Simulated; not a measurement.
# From PBE to G0W0: BiOBr (P4/nmm), part 2 of 2

Wanted: the gap of BiOBr (P4/nmm) with a many-body correction, and the time that it takes.

PBE, then G0W0 on it, plane waves, PAW. Known limits of the many-body steps: finite bands, screening cutoff and k mesh; no spin-orbit coupling in G0W0.

So far. Step 2 (The PBE band structure): Over mesh and path the gap is 2.167 eV, from k = (0.000, 0.400, 0.500) to k = (0.000, 0.000, 0.500). The least direct gap found is 2.369 eV, at k = (0.000, 0.000, 0.500). On the 6×6×4 mesh alone the same run gives 2.226 eV, so that mesh misses an edge of PBE: 2.226 − 2.167 = +0.059 eV.

The database entry behind the starting cell differs from later determinations by our own check (0.1 to 0.3 % short, probably kX units), so it need not match the best structure at ambient conditions.

In doubt: masses and optical values from hybrid runs of this build are listed as unsure (in some of the runs), which bears on the screening that GW takes from such a start.

## 3. The quasiparticle correction

G0W0 replaces the xc potential by a self-energy built once from the orbitals of the start. Levels are corrected in the window of bands that the input names, at points of the mesh.

This step: G0W0 on PBE, plane waves, PAW.

input.yaml

```yaml
crystal:
  lattice:
    - [3.916, 0.0, 0.0]
    - [0.0, 3.916, 0.0]
    - [0.0, 0.0, 8.077]
  atoms:
    - { symbol: Bi, position: [0.0, 0.5, 0.154] }
    - { symbol: Bi, position: [0.5, 0.0, 0.846] }
    - { symbol: Br, position: [0.0, 0.5, 0.653] }
    - { symbol: Br, position: [0.5, 0.0, 0.347] }
    - { symbol: O, position: [0.0, 0.0, 0.0] }
    - { symbol: O, position: [0.5, 0.5, 0.0] }
kpoints:
  mp_grid: { grid: [4, 4, 2] }
hamiltonian:
  xc: pbe
scf:
  occupations: { method: fixed }
gw:
  n_empty_bands: 795
  ecut_chi: 200.0
  qp_bands: [v2, c2]
  qp_kpoints: band_edges
  screening: { model: contour_deformation }
```

The run is started by

```console
$ dft run input.yaml --threads 3 --pin off --max-ram 64512MiB --backend cuda --events-out ev --progress --plain --runs-dir out --devices 1 --max-vram 24GiB  # rebuilt from the run's record
```

Numbers of over 12 decimals in the logs are rounded to 6 here.

Log:

```text
GPUs: using 1 of 1 available (devices: 1).
[...]
GPU FFT provider: cuFFT
GPU libraries: cuBLAS 13.8.1, cuFFT 12.4.0, cuSOLVER 12.3.2
Crystal: 6 atoms, lattice volume = 123.861 Å³
Basis set: ecut = 420 eV, 2419 PW (Γ)
Bands: 34, of which v1, the nominal top of the filled ones, is band 28 counted from 1 (27 counted from 0)
Symmetry: 16 space group operations
[...]
k-points: 12 of 32
[...]
GPU buffer pool allocated for 39366 grid points (all kernels)
[...]
SCF iter   1: F=—  HF=-31495.994603 eV  |F-HF|=—  |Δ(HF+E_count)|=         —  Δρ=1.38e-3  dr2=2.33e-3  ethr=1.77e-3  ⟨swp⟩=5.1  Hψ=1587  notcnv=0  defer=45
[...]
SCF iter   6: F=-31495.994699 eV  HF=-31495.994699 eV  |F-HF|=6.64e-8  |Δ(HF+E_count)|=   1.22e-6  Δρ=6.94e-6  dr2=3.75e-8  ethr=1.79e-10  ⟨swp⟩=10.4  Hψ=1688  notcnv=0
SCF 1 converged in 6 iterations: F = -31495.994699 eV  dr2 = 3.75e-8
[...]
NSCF: frozen V_eff on 12 k-points
the band table was solved once the SCF had ended and its energy, with any forces and stress, was formed, with the checks that follow a solve (1651 applications of the Hamiltonian). They found nothing against the state; the energy, forces and stress were not computed again (output.eigenvalues in the input reference)
[...]
G₀W₀ screening: q 1/12
[... further progress lines ...]
SCF converged after 6 iterations
Free energy (F): -31495.994699 eV
[...]
Internal energy: -31495.994699 eV  (E = F + TS)
E sigma→0 (E₀):  -31495.994699 eV
Fermi energy:    7.519382 eV
[...]
--- Band table (eV; the first three rows and the last of 12) ---
  k-point 0: bands = [... 24 lower, 6.5582, 6.8282, 6.8282, 6.9323, 10.0035, 10.9283, 12.5982, 12.5982, ... 2 higher]
  k-point 1: bands = [... 24 lower, 6.6770, 7.1288, 7.1288, 7.4441, 9.8091, 10.1767, 12.4295, 12.4295, ... 2 higher]
  k-point 2: bands = [... 24 lower, 6.9746, 7.0943, 7.2669, 7.4665, 11.5706, 11.8394, 11.8690, 12.3638, ... 2 higher]
  k-point 11: bands = [... 24 lower, 6.4786, 6.4786, 6.5887, 6.5887, 11.6553, 11.6553, 12.9814, 12.9814, ... 2 higher]
--- G₀W₀: contour deformation, 7 samples at zero and on the imaginary axis and 1 off it, 32 q-points, 795 empty bands' worth ---
  eigenvalues of the whole cell's RPA ε∞ on this k-mesh (on a slab, of 1 + 4πα/V) = 5.2274, 7.0945, 7.0945; static W/v taken at q = 0 is 0.154288
  bands read: the sum over 823 bands ends inside a degenerate multiplet in 6 slots, whose members it reads at an even weight; the widest, k=4: bands 823 to 824 (counted from 1) at 1/2 each
  gw.qp_kpoints: band_edges: 10 of 12 stored k-points solved, in 1 pass; an edge of the gap read off the rows below is read off those points alone
    valence top: of the k-points left out ik 8 came nearest to being solved in a further pass, in band 28 (counted from 1, as in the quasiparticle table): it holds the edge there only if its correction is more favourable than any solved in that band by at least 0.821 eV; those differ by 0.216 eV
    conduction bottom: of the k-points left out ik 8 came nearest to being solved in a further pass, in band 29 (counted from 1, as in the quasiparticle table): it holds the edge there only if its correction is more favourable than any solved in that band by at least 1.839 eV; those differ by 0.208 eV
    ik  band        ε_KS         Σx   Σc(E_QP)       V_xc       Z   E_QP_lin       E_QP  E_QP is
     0    27      6.8282   -19.6908     2.5855   -16.1170  0.7498     5.8200     5.8399  root
     0    28      6.9323   -18.8098     2.0402   -15.7447  0.7598     5.8866     5.9074  root
     0    29     10.0035   -10.3432    -3.7841   -14.3031  0.8058    10.1797    10.1793  root
     0    30     10.9283   -10.6540    -3.7520   -14.5443  0.7978    11.0667    11.0665  root
     1    27      7.1288   -20.0180     2.5326   -16.4708  0.7525     6.0942     6.1142  root
     1    28      7.4441   -19.8345     2.1078   -16.6814  0.7610     6.3790     6.3988  root
     1    29      9.8091    -9.6542    -3.6146   -13.3801  0.8078     9.9205     9.9203  root
     1    30     10.1767    -9.3847    -3.8897   -13.4163  0.8109    10.3188    10.3185  root
     2    27      7.2669   -20.9677     2.7868   -17.2488  0.7484     6.3186     6.3349  root
     2    28      7.4665   -20.5832     2.2230   -17.4218  0.7583     6.5134     6.5282  root
     2    29     11.5706   -11.4130    -3.8532   -15.5857  0.7866    11.8914    11.8901  root
     2    30     11.8394   -10.5769    -4.0974   -14.9278  0.7901    12.0937    12.0929  root
     3    27      7.1788   -19.9547     2.5104   -16.4163  0.7531     6.1303     6.1507  root
     3    28      7.4006   -21.1429     2.1711   -18.1429  0.7579     6.5610     6.5717  root
     3    29     11.3348   -11.3053    -3.7588   -15.3283  0.7882    11.5998    11.5990  root
     3    30     11.6347   -10.8991    -3.9448   -15.1077  0.7907    11.8993    11.8985  root
     4    27      7.4873   -21.2645     2.2279   -18.1914  0.7576     6.6309     6.6421  root
     4    28      7.4873   -21.2645     2.2279   -18.1914  0.7576     6.6309     6.6421  root
     4    29     11.9849   -11.2751    -3.8429   -15.4209  0.7874    12.2889    12.2878  root
     4    30     11.9849   -11.2751    -3.8429   -15.4209  0.7874    12.2889    12.2878  root
     5    27      7.5194   -21.1523     2.2891   -18.0037  0.7569     6.6482     6.6600  root
     5    28      7.5194   -21.1523     2.2891   -18.0037  0.7569     6.6482     6.6600  root
     5    29     11.8128   -10.8793    -3.8198   -14.9715  0.7918    12.0862    12.0853  root
     5    30     11.8128   -10.8793    -3.8198   -14.9715  0.7918    12.0862    12.0853  root
     6    27      7.2402   -20.1921     2.5429   -16.6406  0.7527     6.2122     6.2317  root
     6    28      7.2491   -20.1892     2.2115   -17.0401  0.7582     6.2965     6.3117  root
     6    29     11.1011   -11.0430    -3.8516   -15.1121  0.7990    11.3191    11.3186  root
     6    30     12.1583   -10.6905    -4.1623   -15.1664  0.7858    12.4732    12.4719  root
     7    27      7.2728   -20.3451     2.2437   -17.1374  0.7578     6.2924     6.3088  root
     7    28      7.3337   -20.6778     2.3179   -17.4372  0.7559     6.3965     6.4111  root
     7    29     10.7555   -10.5454    -3.7260   -14.4475  0.8025    10.9320    10.9316  root
     7    30     12.0205   -10.4428    -4.1546   -14.8936  0.7890    12.3179    12.3167  root
     9    27      7.1092   -20.0569     2.5178   -16.5524  0.7527     6.1039     6.1225  root
     9    28      7.1092   -20.0569     2.5178   -16.5524  0.7527     6.1039     6.1225  root
     9    29     11.2762   -11.4103    -3.6746   -15.3359  0.7930    11.5277    11.5271  root
     9    30     11.2762   -11.4103    -3.6746   -15.3359  0.7930    11.5277    11.5271  root
    10    27      6.8200   -19.9287     2.7073   -16.1817  0.7471     5.7569     5.7803  root
    10    28      6.8200   -19.9287     2.7073   -16.1817  0.7471     5.7569     5.7803  root
    10    29     10.9841   -10.3286    -3.7430   -14.2541  0.8021    11.1669    11.1666  root
    10    30     10.9841   -10.3286    -3.7430   -14.2541  0.8021    11.1669    11.1666  root
```

Elapsed: 20 s, on 1 × NVIDIA H100 80GB HBM3 (shared by 3 runs) with 3 threads of AMD EPYC 7R13 (Zen 3), shared host; peak memory 2.7 GiB.

Numbers from this step:

* bands summed: 823
* RPA ε∞ on this mesh (eigenvalues): 5.227, 7.094, 7.094
* plane waves in the screening matrix: 815
* q-points in the mesh: 32
* G0W0 gap over the corrected points: 3.260 eV
* k of the valence top: 0, -0.5, -0.5
* k of the conduction bottom: 0, 0, -0.5
* starting gap on the mesh: 2.290 eV
* Z at the valence top: 0.7569
* Z at the conduction bottom: 0.8078
* least direct G0W0 gap over the corrected points: 3.522 eV

Over 10 of 12 irreducible mesh points the G0W0 gap is 3.260 eV, from k = (0.000, -0.500, -0.500) to k = (0.000, 0.000, -0.500). The PBE gap of this run on the mesh is 2.290 eV. The two states that bound the G0W0 gap lie that far apart at the start, so the correction of the gap is 3.260 − 2.290 = +0.970 eV. The start of this run differs from the step before in mesh (6×6×4 and 4×4×2).

Labels follow the order of the start: v1 is the top filled band, c1 the lowest empty one; levels that stay degenerate share a row, the window can cut a multiplet, doubted levels are not marked in this list, bands outside the window were not corrected, and the list may be a part of the corrected levels. The levels before and after the correction (eV, zero at the valence-band top of each column):

|  | conduction bottom | valence top |
| --- | --- | --- |
| Kohn-Sham | 2.29 | 0.00 |
| G0W0 | 3.26 | 0.00 |

|  | level | occupation | energy (eV) |
| --- | --- | --- | --- |
| Kohn-Sham | (0 0 -0.5) v2 | 2 | -0.391 |
| Kohn-Sham | (0 0 -0.5) v1 | 2 | -0.075 |
| Kohn-Sham | (0 0 -0.5) c1 | 0 | 2.290 |
| Kohn-Sham | (0 0 -0.5) c2 | 0 | 2.657 |
| Kohn-Sham | (0 -0.5 -0.5) v2-v1 | 2 | 0.000 |
| Kohn-Sham | (0 -0.5 -0.5) c1-c2 | 0 | 4.293 |
| G0W0 | (0 0 -0.5) v2 | 2 | -0.546 |
| G0W0 | (0 0 -0.5) v1 | 2 | -0.261 |
| G0W0 | (0 0 -0.5) c1 | 0 | 3.260 |
| G0W0 | (0 0 -0.5) c2 | 0 | 3.659 |
| G0W0 | (0 -0.5 -0.5) v2-v1 | 2 | 0.000 |
| G0W0 | (0 -0.5 -0.5) c1-c2 | 0 | 5.425 |

The parts of the quasiparticle energy for the two states that bound the G0W0 gap, in eV on the run's own scale (QP = start + Σx + Σc − Vxc, with Σc at the quasiparticle energy):

| edge | k | band | start | Σx | Σc | Vxc | Z | QP |
| --- | --- | --- | --- | --- | --- | --- | --- | --- |
| valence top | (0.000, -0.500, -0.500) | 27 | 7.519 | −21.152 | 2.289 | −18.004 | 0.757 | 6.660 |
| conduction bottom | (0.000, 0.000, -0.500) | 29 | 9.809 | −9.654 | −3.615 | −13.380 | 0.808 | 9.920 |

## 4. Spin-orbit coupling in PBE

This run has two-component orbitals with spin-orbit coupling.

This step: DFT, PBE with spin-orbit coupling, plane waves, PAW.

input.yaml, the sections that differ from step 3:

```yaml
kpoints:
  mp_grid: { grid: [6, 6, 4] }
  band_path:
    path:
      - [0.0, 0.0, 0.0]
      - [0.0, 0.5, 0.0]
      - [0.5, 0.5, 0.0]
      - [0.0, 0.0, 0.5]
      - [0.0, 0.5, 0.5]
      - [0.5, 0.5, 0.5]
      - [0.0, 0.4, 0.5]
    npoints: 1
scf:
  occupations: { method: fixed }
  n_extra_bands: 12
magnetization:
  noncollinear: true
  spin_orbit: true
output:
  forces: true
  stress: true
  eigenvalues: true
# crystal, hamiltonian: as in step 3
# gw: removed
```

Log:

```text
[...]
GPUs: using 1 of 1 available (devices: 1).
[...]
non-collinear run that drives no moment, with spin-orbit: no starting moment large enough to seed its density (crystal.atoms[].spin), no starting occupations that ask for one, no magnetisation constraint and no magnetic field, so the semilocal B_xc is pinned to zero
[...]
GPU FFT provider: cuFFT
GPU libraries: cuBLAS 13.8.1, cuFFT 12.4.0, cuSOLVER 12.3.2
Crystal: 6 atoms, lattice volume = 123.861 Å³
Basis set: ecut = 420 eV, 2419 PW (Γ), exchange–correlation on 54×54×108 points (8 copies of the dense FFT grid, shifted against one another)
Bands: 68, of which v1, the nominal top of the filled ones, is band 56 counted from 1 (55 counted from 0)
Symmetry: 16 space group operations + 16 with time reversal
[...]
k-points: 30 of 144
Projection manifold: j_resolved (fully-relativistic pseudo-atomic orbitals)
[...]
GPU buffer pool allocated for 39366 grid points (all kernels)
[...]
SCF iter   1: F=—  HF=-31579.854340 eV  |F-HF|=—  |Δ(HF+E_count)|=         —  Δρ=3.48e-2  dr2=1.33e0  dr2_m=0.00e0 (ungated)  ethr=3.10e-3  |M|=0.00e0 ∫|m|=0.00e0 μB  |m|>n=0.0e0 m-floor=0.0e0 τ_xc=0.0e0  β_m=0.30  ⟨swp⟩=5.0  Hψ=4065  notcnv=0  defer=240
[...]
spin=Noncollinear: Resta preconditioning applied to the charge; magnetization (m_x, m_y, m_z) channels mix plain (no charge-response kernel on spin).
[...]
Absolute magnetization: 0.0000 μB (∫|m|)
  site 0: m = (+0.0000, +0.0000, +0.0000) μB, |m| = 0.0000 μB  (R = 0.96 Å)
  site 1: m = (+0.0000, +0.0000, +0.0000) μB, |m| = 0.0000 μB  (R = 0.96 Å)
  site 2: m = (+0.0000, +0.0000, +0.0000) μB, |m| = 0.0000 μB  (R = 1.31 Å)
  site 3: m = (+0.0000, +0.0000, +0.0000) μB, |m| = 0.0000 μB  (R = 1.31 Å)
  site 4: m = (+0.0000, +0.0000, +0.0000) μB, |m| = 0.0000 μB  (R = 0.96 Å)
  site 5: m = (+0.0000, +0.0000, +0.0000) μB, |m| = 0.0000 μB  (R = 0.96 Å)
Free energy (F): -31579.577045 eV
[...]
Internal energy: -31579.577045 eV  (E = F + TS)
E sigma→0 (E₀):  -31579.577045 eV
Fermi energy:    7.595323 eV
[...]
--- Forces (eV/Å), atoms counted from 1 ---
  atom   1  Bi     0.00000000     0.00000000     0.52922742
  atom   2  Bi    -0.00000000     0.00000000    -0.52922742
  atom   3  Br    -0.00000000     0.00000000     0.01013292
  atom   4  Br     0.00000000     0.00000000    -0.01013292
  atom   5  O      0.00000000     0.00000000    -0.00000000
  atom   6  O     -0.00000000     0.00000000     0.00000000
  max |Σ_I F_I| component: 2.78e-17 eV/Å
--- Stress (GPa, compression-positive) ---
        4.355365       0.000000      -0.000000
        0.000000       4.355365      -0.000000
       -0.000000      -0.000000       4.304537
  P = ⅓ Tr σ = 4.3384 GPa (43.384 kbar)
--- Band table (eV; the first three rows and the last of 30) ---
  k-point 0: bands = [... 52 lower, 6.9768, 6.9768, 7.0470, 7.0470, 9.6583, 9.6583, 10.1403, 10.1403, ... 8 higher]
  k-point 1: bands = [... 52 lower, 7.1477, 7.1477, 7.2794, 7.2794, 9.5409, 9.5409, 9.9156, 9.9156, ... 8 higher]
  k-point 2: bands = [... 52 lower, 7.2635, 7.2635, 7.5067, 7.5067, 9.4969, 9.4969, 9.5923, 9.5923, ... 8 higher]
  k-point 29: bands = [... 52 lower, 6.4854, 6.4854, 6.4854, 6.4854, 11.0900, 11.0900, 11.0900, 11.0900, ... 8 higher]
[key lines of the parts left out:]
SCF converged after 8 iterations
Magnetization: |M| = 0.0000 μB,  M = (+0.0000, +0.0000, +0.0000) μB
```

Elapsed: 4.3 s, on 1 × NVIDIA H100 80GB HBM3 (shared by 3 runs) with 3 threads; peak memory 1.1 GiB; 7.3 s of CPU time.

This step gave:

```yaml
pressure: 4.338 GPa
gap: 1.850 eV
valence_top_at: k = (0.000, 0.400, 0.500)
conduction_bottom_at: Z
least_direct_gap: 1.990 eV
```

Over mesh and listed points the gap is 1.850 eV, from k = (0.000, 0.400, 0.500) to k = (0.000, 0.000, 0.500). The least direct gap found is 1.990 eV, at k = (0.000, 0.000, 0.500). On the 6×6×4 mesh alone the same run gives 1.902 eV, so that mesh misses an edge of PBE+SOC: 1.902 − 1.850 = +0.052 eV. The pressure in this cell is 4 GPa; the cell is kept. PBE+SOC against PBE: 1.850 − 2.167 = −0.317 eV, with the same mesh, set of files (read in its fully relativistic form for the spin-orbit run) and cutoff, and both edges at the same k points. The spin-orbit run sees mesh and listed points alone, so its gap is an upper bound: the coupling can move an edge off these points, and the change over the zone, its sign included where it is small, is not known.

## 5. The runs together

Each gap is the least one over the points named; times are wall times on shared hosts, not benchmarks. A G0W0 time includes the run's own self-consistent start. Runs with listed points see these and the mesh alone, so an edge that moves elsewhere is missed. Rows marked * are further runs, not shown as steps, whose inputs differ from the G0W0 step on the same start in the columns given; solver thresholds can differ too. Symmetry makes (0.000, 0.000, 0.500) and (0.000, 0.000, -0.500) one point.

| level | mesh | files, cutoff | bands summed, screening | points | gap (eV) | valence top | conduction bottom | least direct gap (eV) | time |
| --- | --- | --- | --- | --- | --- | --- | --- | --- | --- |
| PBE | 6×6×4 | soft_2 PAW, 420 eV | - | mesh and path | 2.167 | (0.000, 0.400, 0.500) | (0.000, 0.000, 0.500) | 2.369 | 6.2 s |
| PBE+SOC | 6×6×4 | soft_2 PAW, 420 eV | - | mesh and listed points | 1.850 | (0.000, 0.400, 0.500) | (0.000, 0.000, 0.500) | 1.990 | 4.3 s |
| G0W0@PBE* | 4×4×2 | soft_2 PAW, 420 eV | 309, 100 eV | 10 of 12 irreducible mesh points | 3.083 | (0.000, -0.500, 0.000) | (0.000, 0.000, -0.500) | 3.382 | 6.4 s |
| G0W0@PBE | 4×4×2 | soft_2 PAW, 420 eV | 823, 200 eV | 10 of 12 irreducible mesh points | 3.260 | (0.000, -0.500, -0.500) | (0.000, 0.000, -0.500) | 3.522 | 20 s |
| G0W0@PBE* | 4×4×2 | soft_2 PAW, 420 eV | 823, 200 eV, plasmon pole | 10 of 12 irreducible mesh points | 3.235 | (0.000, -0.500, -0.500) | (0.000, 0.000, -0.500) | 3.569 | 30 s |

## 6. What came out

| Property | Result |
| --- | --- |
| PBE gap over mesh and path | 2.167 eV, from k = (0.000, 0.400, 0.500) to k = (0.000, 0.000, 0.500) |
| G0W0@PBE gap over 10 of 12 irreducible mesh points | 3.260 eV, from k = (0.000, -0.500, -0.500) to k = (0.000, 0.000, -0.500) |
| PBE+SOC gap over mesh and listed points | 1.850 eV |
| GW settings | 4×4×2 mesh, 795 empty bands, screening to 200 eV |
| known limits | finite bands, screening cutoff and k mesh; no spin-orbit coupling in G0W0 |

**Reading.** Over 10 of 12 irreducible mesh points the G0W0 gap is 3.260 eV, from k = (0.000, -0.500, -0.500) to k = (0.000, 0.000, -0.500). The PBE gap of this run on the mesh is 2.290 eV. The two states that bound the G0W0 gap lie that far apart at the start, so the correction of the gap is 3.260 − 2.290 = +0.970 eV. The valence state moves by 6.660 − 7.519 = −0.859 eV and the conduction state by 9.920 − 9.809 = +0.111 eV, on the run's own scale; how far single levels stand from their limit in bands is not shown. Over mesh and path, PBE puts the valence top at k = (0.000, 0.400, 0.500), where no G0W0 correction was computed. The G0W0 gap over the whole zone is therefore not known from this run; at its settings it can only be equal to or under the 3.260 eV found, and no correction is carried over from another point. For the start itself the gap is 2.167 eV over mesh and path and 2.290 eV on the mesh of the G0W0 run, in runs that differ in mesh (6×6×4 and 4×4×2). From 309 bands and 100 eV to 823 bands and 200 eV the gap moves by 3.260 − 3.083 = +0.177 eV; bands and screening cutoff rise together, so their parts are not told apart. The states that bound the gap change along the series, so no limit is drawn and it is not known. With the plasmon pole model in place of the contour deformation model and all else as in the G0W0@PBE row with 823 bands, the gap differs by 3.235 − 3.260 = −0.025 eV. G0W0 on other starts in this series, not shown as steps and not all at these settings: 3.460 eV on r2SCAN (4×4×2, soft_2 PAW, 823 bands, 200 eV) and 3.717 eV on HSE06 (4×4×2, soft_2 PAW, 823 bands, 200 eV). PBE+SOC against PBE: 1.850 − 2.167 = −0.317 eV, with the same mesh, set of files (read in its fully relativistic form for the spin-orbit run) and cutoff, and both edges at the same k points. The spin-orbit run sees mesh and listed points alone, so its gap is an upper bound: the coupling can move an edge off these points, and the change over the zone, its sign included where it is small, is not known. What spin-orbit coupling does to the G0W0 levels was not computed, so no sum with the G0W0 gap is formed. The G0W0 runs are scalar-relativistic. No pair of G0W0 runs that differ in the mesh alone is shown (4×4×2 is a supercell whose nearest images lie 16 Å apart), so the error from the mesh is not known here. G0W0 is shown with one set of atomic data (soft_2 PAW), so the error from the files is not known here.

[Paths, hosts, dates, memory and timing lines, banners, echoed tables and standing remarks are left out of the program output.]

[Logs are printed without paths, hosts, clocks, repeated set-up lines and the standing remarks that a program may print on its own settings, such as how far it seeks lower states.]

[Runs of the session that timed out or met a known fault of the program may be left out.]

[Cells called generated may have been cut or substituted from an entry of the Crystallography Open Database or the Materials Project.]

[Hosts, paths, dates, database ids (printed as entryN), source tags and the programs' standing remarks are cut or masked in the printed files.]

[Where an RPA ε∞ is given, it is that of the G0W0 mesh and is not shown converged in it. Names of k-points follow the symmetry that the program found, which can be lower than the space group named. Band edges on a path are those of the sampled points; other points can move an edge, and change direct to indirect where valleys lie close.]

[Hybrid gaps are those of their k-mesh and are not shown converged in it.]
